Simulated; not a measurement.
# TmAu (Pm-3m): phonon inputs changed, part 2 of 2

Wanted: the effect of changed and faulty phonon settings on TmAu (Pm-3m).

DFT LDA, scalar-relativistic, plane waves, PAW.

So far, highest frequency on the path or at a solved wavevector (cm⁻¹): step 3 (phonons on a q mesh) 120.

In doubt: a part-filled 4f shell, where there is one, can sit in one of many states, so energies may not be the lowest and differences between runs may mislead; derivatives with an open 4f shell can jump between states, which bears on forces and vibrations.

### 4. Test: Fermi-Dirac smearing 1 eV

The change under test: Fermi-Dirac smearing 1 eV. Smearing changes how the states near the Fermi level or the gap screen a displacement. Against the base run the input also has a 2×2×2 q mesh and a cap on SCF iterations.

Contents of input.yaml:

```yaml
crystal:
  lattice:
    - [3.4848123057, 0.0, 0.0]
    - [0.0, 3.4848123057, 0.0]
    - [0.0, 0.0, 3.4848123057]
  atoms:
    - { symbol: Tm, position: [0.5, 0.5, 0.5], spin: 1.43 }
    - { symbol: Au, position: [0.0, 0.0, 0.0] }
kpoints:
  mp_grid: { grid: [12, 12, 12] }
hamiltonian:
  xc: lda
scf:
  occupations: { method: fermi_dirac, width: 1.0 }
  max_iter: 90
output:
  eigenvalues: true
  populations: true
magnetization:
  spin_polarized: true
phonons:
  method: dfpt
  qmesh: [2, 2, 2]
  temperatures: { t_max: 1000, t_step: 50 }
  qpath:
    path:
      - [[0.0, 0.0, 0.0], [0.0, 0.5, 0.0], [0.5, 0.5, 0.0], [0.0, 0.0, 0.0], [0.5, 0.5, 0.5], [0.0, 0.5, 0.0]]
      - [[0.5, 0.5, 0.5], [0.5, 0.5, 0.0]]
    npoints: 10
```

Run with:

```sh
> dft run input.yaml --threads 8 --pin off --max-ram 14336MiB --backend cpu --events-out ev --progress --plain --runs-dir out
```

Numbers of over 12 decimals in the logs are rounded to 6 here.

The program printed:

```text
[...]
band count auto-derived: 36 (N_el = 42.0; filled up to band 21; 27 by the electrons, moments and atoms)
[...]
Crystal: 2 atoms, lattice volume = 42.319 Å³
Basis set: ecut = 420 eV, 799 PW (Γ), exchange–correlation on 48×48×48 points (8 copies of the dense FFT grid, shifted against one another)
Bands: 36, of which v1, the nominal top of the filled ones, is band 21 counted from 1 (20 counted from 0)
Symmetry: 48 space group operations
[...]
k-points: 84 of 1728
[...]
Starting moments: Σ|m| = 1.43 μB on 1 of 2 sites
[...]
SCF 1 converged in 27 iterations: F = -25554.646025 eV  dr2 = 2.29e-8
[...]
band count auto-derived: 35, from the close of a first SCF at 26 (N_el = 42.0; filled up to band 21; 26 by the electrons, moments and atoms)
Bands: 35, of which v1, the nominal top of the filled ones, is band 21 counted from 1 (20 counted from 0)
[...]
SCF iter   6: F=-25554.646025 eV  HF=-25554.646025 eV  |F-HF|=1.46e-11  |Δ(HF+E_count)|=  7.28e-12  Δρ=9.53e-8 (↑9.53e-8 ↓9.53e-8)  dr2=8.37e-12  dr2_m=0.00e0  M=0.000 μB ∫|m|=0.000 μB  ethr=1.00e-12  ⟨swp⟩=7.0  Hψ=16279  notcnv=0
SCF 2 converged in 6 iterations: F = -25554.646025 eV  dr2 = 8.37e-12
Bands: 26, of which v1, the nominal top of the filled ones, is band 21 counted from 1 (20 counted from 0)
[...]
SCF iter   5: F=-25554.643686 eV  HF=-25554.643686 eV  |F-HF|=1.35e-10  |Δ(HF+E_count)|=   1.56e-8  Δρ=3.22e-6 (↑3.22e-6 ↓3.22e-6)  dr2=7.68e-9  dr2_m=0.00e0  M=0.000 μB ∫|m|=0.000 μB  ethr=2.38e-10  ⟨swp⟩=3.3  Hψ=5439  notcnv=0
SCF 3, on 26 bands, converged in 5 iterations: F = -25554.643686 eV; the run's SCF on all bands comes behind
[...]
SCF iter  10: F=-25554.646025 eV  HF=-25554.646025 eV  |F-HF|=3.64e-12  |Δ(HF+E_count)|=  1.09e-11  Δρ=1.78e-8 (↑1.78e-8 ↓1.78e-8)  dr2=3.39e-13  dr2_m=0.00e0  M=0.000 μB ∫|m|=0.000 μB  ethr=1.00e-12  ⟨swp⟩=3.7  Hψ=6837  notcnv=0
SCF 4 converged in 10 iterations: F = -25554.646025 eV  dr2 = 3.39e-13
[...]
WARN: eigensolver did not converge (σ=↑ k=5): 1 band(s) unlocked after 20 sweeps at ethr=2.16e-12 eV (storage-precision floor; scheduled 1.00e-12 eV) (lowest unlocked band 34, counted from 0; max residual 5.92e-6 eV among the unlocked bands, 5.92e-6 eV over every band; other slots of this pass that fall short are told together in one closing line; warning suppressed until the next SCF loop or pass starts)
[...]
SCF converged after 6 iterations
Magnetization: 0.0000 μB (21.0000 up, 21.0000 down)
Absolute magnetization: 0.0000 μB (∫|ρ↑−ρ↓|)
[...]
Per-site moments (μB) at R_I (Å): [(0.0, 1.244899), (0.0, 1.244899)]
Free energy (F): -25554.646025 eV
[...]
Internal energy: -25545.917019 eV  (E = F + TS)
E sigma→0 (E₀):  -25550.281522 eV
Entropy (-TS):   -8.729006 eV (-4364.503 meV/atom)
Fermi energy:    17.216148 eV
[...]
--- Band table (eV; the first three rows and the last of 168) ---
  k-point 0 ↑: bands = [... 17 lower, 15.1739, 15.1739, 15.1739, 15.2027, 19.2000, 19.2000, 23.6545, 23.6545, ... 10 higher]
  k-point 1 ↑: bands = [... 17 lower, 15.1667, 15.1804, 15.1804, 15.2094, 19.1341, 19.1738, 22.5932, 22.5932, ... 10 higher]
  k-point 2 ↑: bands = [... 17 lower, 15.1740, 15.1989, 15.1989, 15.2283, 18.9063, 18.9529, 21.6036, 21.6036, ... 10 higher]
  k-point 83 ↓: bands = [... 17 lower, 15.2232, 15.2232, 15.2232, 15.9499, 15.9499, 15.9499, 17.9704, 24.9895, ... 10 higher]
[...]
ASR residual: 1.994e-3 → 0.000e0 eV/Å²; symmetrization residual: 3.369e-6 eV/Å²
  ASR residual per site (eV/Å²): 1.99e-3 8.83e-4
  Γ frequencies (cm⁻¹): 0.00 0.00 0.00 102.37 102.37 102.37
--- Phonons (arbitrary-q DFPT): 4 irreducible q on the 2×2×2 mesh ---
[...]
interpolated dispersion: 62 rows × 6 modes
[...]
--- Löwdin populations: 2 sites ---
  site symbol       q [e]    m [muB]
     0     Tm     23.5177     0.0000
     1     Au     18.3050     0.0000
  spilling = 0.004222 (of n_electrons = 42.000000)
```

The job ended after 88 s (8 threads of Intel Xeon Platinum 8488C (Sapphire Rapids), shared host; peak memory 2.7 GiB).

The run finished. A setting was moved off its sound value on purpose, so it serves as a test and not as the result.

The fault put into the input: a smearing of electronvolts.

### 5. Test: a typed displacement of 0.002 Å

The change under test: a typed displacement of 0.002 Å. A short step drowns in force noise and a long one picks up anharmonic terms. Against the base run the input also has finite displacements, to which this key belongs, in place of linear response, in a 2×2×2 supercell.

input.yaml, the sections that differ from step 4:

```yaml
scf:
  occupations: { method: gaussian, width: 0.15 }
output:
  eigenvalues: true
phonons:
  method: fd
  supercell: [2, 2, 2]
  temperatures: { t_max: 1000, t_step: 50 }
  qpath:
    path:
      - [[0.0, 0.0, 0.0], [0.0, 0.5, 0.0], [0.5, 0.5, 0.0], [0.0, 0.0, 0.0], [0.5, 0.5, 0.5], [0.0, 0.5, 0.0]]
      - [[0.5, 0.5, 0.5], [0.5, 0.5, 0.0]]
    npoints: 10
  amplitude: 0.002
# crystal, kpoints, hamiltonian, magnetization: as in step 4
```

The program printed:

```text
Warning: where an SCF of this run starts from atoms to list the orders of its open shells, Tm (site 0, from 0) starts with 1.50 μB on its 4f shell, in the place of the 1.43 μB that the deck gives it: an open f shell starts with all that it can hold by Hund's first rule. To start from spheres of the given moment, type scf.initial_density.shell_occupations: []
Engine: dft, x86_64-unknown-linux-gnu
Pseudopotentials: kind: paw
Pseudopotential: Tm, paw, valence charge 23, recommended cutoff 420 eV (normal), Tm.paw
Pseudopotential: Au, paw, valence charge 19, recommended cutoff 420 eV (normal), Au.paw
Functional definition: SPW92
  exchange = slater_x
  correlation = pw_c
Crystal: 2 atoms, lattice volume = 42.319 Å³
Basis set: ecut = 420 eV, 799 PW (Γ)
Bands: 27, of which v1, the nominal top of the filled ones, is band 21 counted from 1 (20 counted from 0)
Symmetry: 48 space group operations
Space group: Pm-3m (ITA 221), of the structure as read, at distance tolerance 3.5e-5 Å
Magnetic group: BNS 221.92 (UNI 1594), of the structure as read, at distance tolerance 3.5e-5 Å
k-points: 84 of 1728
Non-local potential: Tm, projectors of the file, l = 0: 3, l = 1: 2, l = 2: 2, l = 3: 3
Non-local potential: Au, projectors of the file, l = 0: 3, l = 1: 2, l = 2: 2, l = 3: 1
PAW form: soft (Blöchl's): semilocal exchange-correlation on the pseudo side does not see the compensation charge
PAW frozen core: Tm, regenerated for the run's functional, and the local potential with it (the file was generated under x = pbe(κ = 0.804, μ = 0.219515), c = pbe(β = 0.066725))
PAW frozen core: Au, regenerated for the run's functional, and the local potential with it (the file was generated under x = pbe(κ = 0.804, μ = 0.219515), c = pbe(β = 0.066725))
PAW one-centre angular grid: Tm, 590 points (default); XC on 64 Gauss nodes
PAW one-centre angular grid: Au, 590 points (default); XC on 64 Gauss nodes
Initial density: superposition of atomic densities (chi_scale 0.1, normalization cell, long waves kept (reshape's long-wave potential 0.00 eV rms))
Starting moments: Σ|m| = 1.43 μB on 1 of 2 sites
Initial wavefunctions: pseudopotential atomic-orbital guess
Functional: x = slater, c = lda
SCF 1 converged in 14 iterations: F = -25548.970660 eV  dr2 = 1.40e-8
[...]
a single point of the input's cell can leave the moments in the input for a lower state (scf.lower_state_search): this run first made a single point of its cell. This run's own SCFs start from the density of the state that the single point found, with the moments in the input. The single point stayed on the moments in the input.
[...]
Bands: 202, of which v1, the nominal top of the filled ones, is band 168 counted from 1 (167 counted from 0)
Symmetry: 384 space group operations
k-points: 20 of 216
[...]
Starting moments: Σ|m| = 11.44 μB on 8 of 16 sites; this step starts from the density that it was given
[...]
spin=Collinear: Kerker preconditioning applied to the charge; magnetization (m = ρ↑ − ρ↓) channel mixes plain (no charge-response kernel on spin).
[...]
SCF 2 converged in 2 iterations: F = -204391.765283 eV  dr2 = 1.24e-11
[...]
Starting moments: Σ|m| = 1.43 μB on 1 of 2 sites; this step starts from the density that it was given
[...]
spin=Collinear: Kerker preconditioning applied to the charge; magnetization (m = ρ↑ − ρ↓) channel mixes plain (no charge-response kernel on spin).
[...]
SCF 3 converged in 2 iterations: F = -25548.970661 eV  dr2 = 3.41e-11
phonons: the bands overlap, so this run is a metal and interpolates without the dipole-dipole term. If the crystal is really an insulator or semiconductor, its LO-TO splitting is missing
Symmetry: 6 space group operations
k-points: 32 of 216 (time reversal used)
[...]
spin=Collinear: Kerker preconditioning applied to the charge; magnetization (m = ρ↑ − ρ↓) channel mixes plain (no charge-response kernel on spin).
[...]
SCF 4 converged in 65 iterations: F = -204391.765277 eV  dr2 = 1.73e-12
[...]
spin=Collinear: Kerker preconditioning applied to the charge; magnetization (m = ρ↑ − ρ↓) channel mixes plain (no charge-response kernel on spin).
[...]
```

The job ended after 5.3 min (8 threads; peak memory 5.3 GiB).

The run was cut off at the time limit after its SCF cycle had converged; no result of it is taken.

The program's message: “Warning: rende”

### 6. Test: cold smearing 0.2 eV

The change under test: cold smearing 0.2 eV. Smearing changes how the states near the Fermi level or the gap screen a displacement. Against the base run the input also has a 2×2×2 q mesh.

input.yaml, the sections that differ from step 5:

```yaml
scf:
  occupations: { method: cold, width: 0.2 }
output:
  eigenvalues: true
  populations: true
phonons:
  method: dfpt
  qmesh: [2, 2, 2]
  temperatures: { t_max: 1000, t_step: 50 }
  qpath:
    path:
      - [[0.0, 0.0, 0.0], [0.0, 0.5, 0.0], [0.5, 0.5, 0.0], [0.0, 0.0, 0.0], [0.5, 0.5, 0.5], [0.0, 0.5, 0.0]]
      - [[0.5, 0.5, 0.5], [0.5, 0.5, 0.0]]
    npoints: 10
# crystal, kpoints, hamiltonian, magnetization: as in step 5
```

The program printed:

```text
[...]
Crystal: 2 atoms, lattice volume = 42.319 Å³
Basis set: ecut = 420 eV, 799 PW (Γ), exchange–correlation on 48×48×48 points (8 copies of the dense FFT grid, shifted against one another)
Bands: 27, of which v1, the nominal top of the filled ones, is band 21 counted from 1 (20 counted from 0)
Symmetry: 48 space group operations
[...]
k-points: 84 of 1728
[...]
Starting moments: Σ|m| = 1.43 μB on 1 of 2 sites
[...]
SCF 1 converged in 26 iterations: F = -25548.870645 eV  dr2 = 2.72e-9
[...]
SCF iter   8: F=-25548.870645 eV  HF=-25548.870645 eV  |F-HF|=0.00e0  |Δ(HF+E_count)|=  1.78e-10  S|Δr|=    0.00e0  Δρ=1.41e-7 (↑2.41e-8 ↓1.41e-7)  dr2=3.83e-12  dr2_m=2.24e-12  M=1.308 μB ∫|m|=1.333 μB  ethr=1.00e-12  ⟨swp⟩=6.6  Hψ=28889  notcnv=0
SCF 2 converged in 8 iterations: F = -25548.870645 eV  dr2 = 3.83e-12
this state was not tested for a lower state beside it, because cold or Methfessel-Paxton smearing, or corrected tetrahedra, fill the levels in a way that the test cannot read (fill_not_monotonic; see scf.lower_state_search)
[...]
SCF iter   5: F=-25548.870645 eV  HF=-25548.870645 eV  |F-HF|=3.64e-12  |Δ(HF+E_count)|=    0.00e0  S|Δr|=    0.00e0  Δρ=1.45e-8 (↑7.31e-9 ↓1.45e-8)  dr2=8.81e-14  dr2_m=2.31e-14  M=1.308 μB ∫|m|=1.333 μB  ethr=1.00e-12  ⟨swp⟩=2.0  Hψ=12050  notcnv=0
SCF 3 converged in 5 iterations: F = -25548.870645 eV  dr2 = 8.81e-14
[...]
SCF converged after 8 iterations
Magnetization: 1.3082 μB (21.6541 up, 20.3459 down)
Absolute magnetization: 1.3328 μB (∫|ρ↑−ρ↓|, with the PAW one-centre terms)
[...]
Per-site moments (μB) at R_I (Å): [(1.314306, 1.244899), (-0.00370064, 1.244899)]
Free energy (F): -25548.870645 eV
[...]
Internal energy: -25548.890708 eV  (E = F + TS)
E sigma→0 (E₀):  -25548.877333 eV
Entropy (-TS):   0.020063 eV (10.032 meV/atom)
Fermi energy:    17.182937 eV
[...]
--- Band table (eV; the first three rows and the last of 168) ---
  k-point 0 ↑: bands = [... 17 lower, 16.1680, 16.1680, 16.1680, 16.1958, 19.2772, 19.2772, 23.7996, 23.7996, ... 2 higher]
  k-point 1 ↑: bands = [... 17 lower, 16.1587, 16.1744, 16.1744, 16.2014, 19.2099, 19.2478, 22.6772, 22.6772, ... 2 higher]
  k-point 2 ↑: bands = [... 17 lower, 16.1333, 16.1926, 16.1926, 16.2171, 18.9673, 19.0246, 21.6818, 21.6818, ... 2 higher]
  k-point 83 ↓: bands = [... 17 lower, 16.9455, 16.9455, 16.9455, 17.1735, 17.1735, 17.1735, 18.3896, 25.3484, ... 2 higher]
[...]
ASR residual: 9.869e-5 → 0.000e0 eV/Å²; symmetrization residual: 4.682e-6 eV/Å²
  ASR residual per site (eV/Å²): 9.87e-5 6.20e-5
  Γ frequencies (cm⁻¹): 0.00 0.00 0.00 99.42 99.42 99.42
--- Phonons (arbitrary-q DFPT): 4 irreducible q on the 2×2×2 mesh ---
[...]
interpolated dispersion: 62 rows × 6 modes
[...]
--- Löwdin populations: 2 sites ---
  site symbol       q [e]    m [muB]
     0     Tm     23.4996     1.3076
     1     Au     18.3918     0.0055
  spilling = 0.002586 (of n_electrons = 42.000000)
```

Wall time 84 s (8 threads); peak memory 2.3 GiB; 9.4 min of CPU time.

Numbers from this step:

```yaml
magnetization: 1.308 μB
absolute_magnetization: 1.333 μB
site_moments: 1.314, -0.003701 μB
sum_rule_residual_before_enforcement: 9.87e-5 eV/Å²
highest_frequency_on_the_path_or_at_a_solved_wavevector: 120.2 cm⁻¹
mean_frequency: 75.7 cm⁻¹
debye_temperature_second_moment: 150 K
logarithmic_mean_frequency: 69.8 cm⁻¹
highest_optical_mode_at_the_zone_centre_no_lo_to_term: 99.42 cm⁻¹
lowest_optical_zone_centre_mode: 99.42 cm⁻¹
lowest_mode_on_the_q_mesh_acoustic_modes_at_gamma_apart: 29.81 cm⁻¹
zero_point_energy_per_atom: 14.07 meV
heat_capacity_at_300_k: 24.63 J/(mol atoms K)
vibrational_entropy_at_300_k: 52.38 J/(mol atoms K)
```

Frequencies (cm⁻¹) solved at each irreducible wavevector; negative means imaginary. Frequencies by wavevector, by row:

| q in reciprocal lattice units | star | mode 1 | mode 2 | mode 3 | mode 4 | mode 5 | mode 6 |
| --- | --- | --- | --- | --- | --- | --- | --- |
| 0 0 0 | 1 | 0 | 0 | 0 | 99.4 | 99.4 | 99.4 |
| 0 0 -0.5 | 3 | 67.5 | 67.5 | 71 | 72 | 72 | 119.4 |
| 0 -0.5 -0.5 | 3 | 29.8 | 29.8 | 62.6 | 71.3 | 120.2 | 120.2 |
| -0.5 -0.5 -0.5 | 1 | 60.7 | 60.7 | 60.7 | 112.3 | 112.3 | 112.3 |

Patterns of degenerate modes are one choice out of their space. Modes at Γ, with each element's share of the kinetic energy:

| mode | frequency (cm⁻¹) | symmetry | Tm % | Au % |
| --- | --- | --- | --- | --- |
| 1 | 0.0 | acoustic | 46 | 54 |
| 2 | 0.0 | acoustic | 46 | 54 |
| 3 | 0.0 | acoustic | 46 | 54 |
| 4 | 99.4 | T1u | 54 | 46 |
| 5 | 99.4 | T1u | 54 | 46 |
| 6 | 99.4 | T1u | 54 | 46 |

With cold smearing 0.2 eV the modes at Γ move by up to 0.4 cm⁻¹.

### 7. What came out

| Item | Value |
| --- | --- |
| highest optical mode at the zone centre (no LO-TO term), base | 99.0 cm⁻¹ |
| lowest optical zone-centre mode, base | 99.0 cm⁻¹ |
| highest optical mode at the zone centre (no LO-TO term), cold smearing 0.2 eV | 99.4 cm⁻¹ |
| lowest optical zone-centre mode, cold smearing 0.2 eV | 99.4 cm⁻¹ |

What this shows: Of the tests that ran, the largest move (3.4 cm⁻¹) comes with Fermi-Dirac smearing 1 eV. With Fermi-Dirac smearing 1 eV the modes at Γ move by up to 3.4 cm⁻¹, and the result is not to be trusted. With a typed displacement of 0.002 Å the run was stopped at its time limit after 319 s, which says nothing on the setting. With cold smearing 0.2 eV the modes at Γ move by up to 0.4 cm⁻¹. The ferromagnetic order comes from parallel starting moments and need not be the ground state. The magnetic start carried on was not the lowest tried: another (antiferromagnetic, q = (0, 0, 0.5)) ended 2.8 meV/atom lower in single points. With no gap, or one that is small against the smearing, the frequencies hang on the k mesh and the smearing, most of all near Kohn anomalies. The 4f shell is treated without a U, so valence and screening may be off. Spin-orbit coupling is left out, which can matter for the heavy elements here. These are harmonic frequencies at zero temperature: anharmonic shifts, linewidths and thermal expansion are left out.

[Logs are printed without paths, hosts, clocks, repeated set-up lines and the standing remarks that a program may print on its own settings, such as how far it seeks lower states.]

[Hosts, paths, dates, database ids (printed as entryN), source tags and the programs' standing remarks are cut or masked in the printed files.]
